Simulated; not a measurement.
# Mg_Th (0) in a 80-atom cell of ThCl4 (I4_1/amd), part 2 of 2

How does the lattice of ThCl4 (I4_1/amd) respond to Mg_Th at charge 0, and which states lie at the filling edge? The model is a cell of 80 host atoms with 1 Th taken out and 1 Mg put in.

Plane-wave PAW DFT, PBEsol; relaxation and single points of a defect supercell.

So far: The structure; Relaxation, PBEsol.

## (3) Single point on the relaxed structure

Level of this step: plane-wave PAW DFT, PBEsol; single point of a supercell; PAW set soft_1.

The relaxed structure is kept and the sampling changed to a 2×2×2 shifted mesh. This run also reports how far each state near the gap is spread.

The sampling is now a 2×2×2 shifted mesh.

File q0.semi/input.yaml:

```yaml
crystal:
  checkpoint: "../q0.relax.run"
  host: checkpoint
basis:
  ecutwfc: 420
  xc_grid: 2
hamiltonian:
  xc: pbesol
  pseudopotentials: { kind: paw, paw: { folder: soft_1 }, xc_functional: pbe }
kpoints:
  mp_grid: { grid: [2, 2, 2], shift: [0.5, 0.5, 0.5] }
scf:
  occupations: { method: fermi_dirac, width: 0.01 }
  max_iter: 60
output:
  forces: true
  charged_corrections:
    epsilon: [4.05, 4.05, 3.65]
    static_epsilon: [11.69, 11.69, 6.61]
    defect_position: [0.5, 0.5, 0.5]
  eigenvalues: true
  eigenstates: { localisation: true }
  populations: true
checkpoint:
  read: "../q0.relax.run"
  write: "../q0.semi.run"
  compress: false
  write_wavefunctions: false
  write_every: 100000
```

Started as:

```bash
$ dft run input.yaml --threads 8 --pin off --max-ram 17899MiB --backend cpu --events-out ev --progress --plain --runs-dir out
```

Numbers of over 12 decimals in the logs are rounded to 6 here.

The log of the run:

```text
[...]
crystal.checkpoint: the structure is that of <dir>, a `relax` run, at its step 14: its result, under pbesol at a charge of 0 e; 80 atoms read, 0 with a starting moment; crystal.structure_sha256 for this input is
Th: projections on atomic orbitals take those of the free atom [Xe 4f14 5d10] 5f0 6s2 6p6 6d2 7s2, of charge +0.00 (hamiltonian.pseudopotentials.projection_atoms); [...]
[...]
Crystal: 80 atoms, lattice volume = 2140.224 Å³
Basis set: ecut = 420 eV, 41909 PW (Γ), exchange–correlation on 192×192×192 points (8 copies of the dense FFT grid, shifted against one another)
Bands: 399, of which v1, the nominal top of the filled ones, is band 319 counted from 1 (318 counted from 0)
Symmetry: 1 space group operations
[...]
k-points: 4 of 8 (time reversal used)
[...]
Stability of the state it starts from, as read at its close in the unpolarized treatment: not read negative (Ritz values of 1 − χ₀K, real part plus size of imaginary part, from 1.1 to 1.1, by its mixing steps under no symmetry)
[...]
iter 1 solved again at ethr=5.05e-5 eV; its pass at ethr=3.10e-3 eV (dr2=3.22e-1 eV) is discarded
[...]
SCF iter  23: F=-265894.137334 eV  HF=-265894.137334 eV  |F-HF|=5.38e-8  |Δ(HF+E_count)|=   1.11e-8  Δρ=9.54e-7  dr2=6.15e-8  ethr=1.57e-11  ⟨swp⟩=13.2  Hψ=6413  notcnv=0
SCF 1 converged in 23 iterations: F = -265894.137334 eV  dr2 = 6.15e-8
[...]
SCF converged after 23 iterations
Free energy (F): -265894.137334 eV
[...]
Internal energy: -265894.123352 eV  (E = F + TS)
E sigma→0 (E₀):  -265894.130343 eV
Entropy (-TS):   -0.013982 eV (-0.175 meV/atom)
Fermi energy:    3.856295 eV
[...]
--- Forces (eV/Å), atoms counted from 1 ---
  atom   1  Th    -0.17167496     0.00018991    -0.03120748
  atom   2  Th     0.00030169    -0.02658485    -0.00031766
  [... 6 atoms left out ...]
  atom   9  Cl    -0.00183710     0.02718275     0.00487341
  atom  10  Cl     0.05999732    -0.00038458     0.02475402
  [... 3 atoms left out ...]
  atom  14  Cl    -0.06259769    -0.00006407     0.02602250
  [... 33 atoms left out ...]
  atom  48  Cl     0.02257919     0.00067200    -0.04839263
  [... 4 atoms left out ...]
  atom  53  Cl    -0.00247613    -0.02658951     0.00648074
  [... 13 atoms left out ...]
  atom  67  Cl    -0.00222486     0.03906980    -0.02241667
  [... 3 atoms left out ...]
  atom  71  Th     0.00112928     0.10453951     0.04092589
  atom  72  Mg     0.00156829    -0.00139999     0.06510849
  [... 2 atoms left out ...]
  atom  75  Cl    -0.02139924    -0.00015533    -0.04691696
  atom  76  Cl    -0.00191731    -0.04118695    -0.02450370
  [... 4 atoms left out ...]
  max |Σ_I F_I| component: 1.15e-4 eV/Å
--- Band table (eV) ---
[...]
[... further k-points left out ...]
--- Löwdin populations: 80 sites ---
  site symbol       q [e]
     0     Th     11.2784
     1     Th     11.2662
  [... 6 atoms left out ...]
     8     Cl      7.3235
     9     Cl      7.1210
  [... 3 atoms left out ...]
    13     Cl      7.1181
  [... 33 atoms left out ...]
    47     Cl      7.3163
  [... 4 atoms left out ...]
    52     Cl      7.3202
  [... 13 atoms left out ...]
    66     Cl      7.2875
  [... 3 atoms left out ...]
    70     Th     11.2585
    71     Mg      8.4929
  [... 2 atoms left out ...]
    74     Cl      7.3118
    75     Cl      7.2841
  [... 4 atoms left out ...]
  spilling = 0.003272 (of n_electrons = 638.000000)
```

Run time: 2.5 min. Hardware: 8 threads of Intel Xeon Platinum 8559C (Emerald Rapids), shared host; peak memory 13 GiB.

Under PBEsol at a 2×2×2 shifted mesh the largest force component on this structure is 0.17 eV/Å, so it isn't at rest in these settings.

States next to the filling edge at the first k-point, on the run's own zero (eigenstates.tsv). The participation number counts the atoms that a state is spread over, of 80; bands count from 0.

| spin | band | energy (eV) | occupation | participation | largest share on | share |
| --- | --- | --- | --- | --- | --- | --- |
| both | 313 | 3.627 | 2.00 | 20.2 | Cl9 | 0.12 |
| both | 314 | 3.639 | 2.00 | 28.9 | Cl9 | 0.09 |
| both | 315 | 3.683 | 2.00 | 34.5 | Cl26 | 0.07 |
| both | 316 | 3.772 | 2.00 | 25.3 | Cl67 | 0.09 |
| both | 317 | 3.784 | 2.00 | 8.6 | Cl53 | 0.19 |
| both | 318 | 3.834 | 1.80 | 7.8 | Cl10 | 0.20 |
| both | 319 | 3.880 | 0.17 | 13.8 | Cl14 | 0.12 |
| both | 320 | 7.694 | 0.00 | 8.4 | Th12 | 0.28 |
| both | 321 | 7.699 | 0.00 | 11.1 | Th12 | 0.15 |
| both | 322 | 7.702 | 0.00 | 12.9 | Th22 | 0.14 |
| both | 323 | 7.707 | 0.00 | 13.7 | Th42 | 0.13 |

Valence electrons by atom (Löwdin), nearest atoms first, with the excess over far atoms of the same element, which can also hold differences between inequivalent host sites (the log counts sites from 0):

| atom | distance from the centre (Å) | electrons | excess |
| --- | --- | --- | --- |
| Mg72 | 0.66 | 8.493 | - |
| Cl53 | 2.42 | 7.320 | 0.170 |
| Cl9 | 2.43 | 7.323 | 0.174 |
| Cl75 | 2.50 | 7.312 | 0.162 |
| Cl48 | 2.50 | 7.316 | 0.166 |
| Cl76 | 3.12 | 7.284 | 0.134 |
| Cl67 | 3.12 | 7.287 | 0.138 |
| Cl14 | 3.13 | 7.118 | -0.032 |

## (4) Summary of results

| Property | Result |
| --- | --- |
| charge | 0 |
| total moment | none, the run has no spin polarisation |
| energy over the lowest state of this charge, uncorrected | 0.21 eV |
| energy gained in the first finished relaxation of this state as set up | 1.28 eV, from the randomly displaced start |
| largest displacement from the ideal sites | 0.66 Å |
| neighbours of Mg72 | Cl 2.50, Cl 2.50, Cl 2.58, Cl 2.58, Cl 2.59, Cl 2.60 Å |
| move of Mg72 off its site | 0.66 Å |
| states at the filling edge | filled in part |

What this shows: At charge 0 the cell relaxes by 1.28 eV from its start (a figure that depends in part on that start) in its first finished relaxation; after the last one (PBEsol) atoms stand up to 0.66 Å from the ideal sites. place-levels (PBEsol) holds charge 0 at 2 μB (lowest) and 0 μB (0.21 eV over the lowest), and puts (0/−1) at 0.27 eV above the valence top, with a gap of 3.73 eV. Another run of this charge, with another spin or start, lies 0.21 eV lower under PBEsol at a 2×2×2 shifted mesh, so this is not the ground state. The energy fell by 1.280 eV from the randomly displaced start; against the sites as typed, Mg72 ends farthest off, by 0.66 Å, once the mean shift is taken out. Mg72 ends 0.66 Å from where it was put, so the defect's name tells the start alone. Under PBEsol at a 2×2×2 shifted mesh, some levels at the filling edge are filled in part, under a smearing of 0.01 eV. What this leaves open: PBEsol makes the gap too small and tends to spread out bound carriers; spin–orbit coupling, which can matter with heavy atoms, is left out; force components of up to 0.17 eV/Å remain in a run at the final settings.

[Logs are printed without paths, hosts, clocks, repeated set-up lines and the standing remarks that a program may print on its own settings, such as how far it seeks lower states.]

[Hosts, paths, dates, database ids (printed as entryN), source tags and the programs' standing remarks are cut or masked in the printed files.]

[A defect's name tells the site on which it was built; relaxed atoms can leave that site.]

[For some hosts the program warned that the k-mesh of the response run may be too coarse for force constants and the static dielectric constant; such warnings are not shown here.]
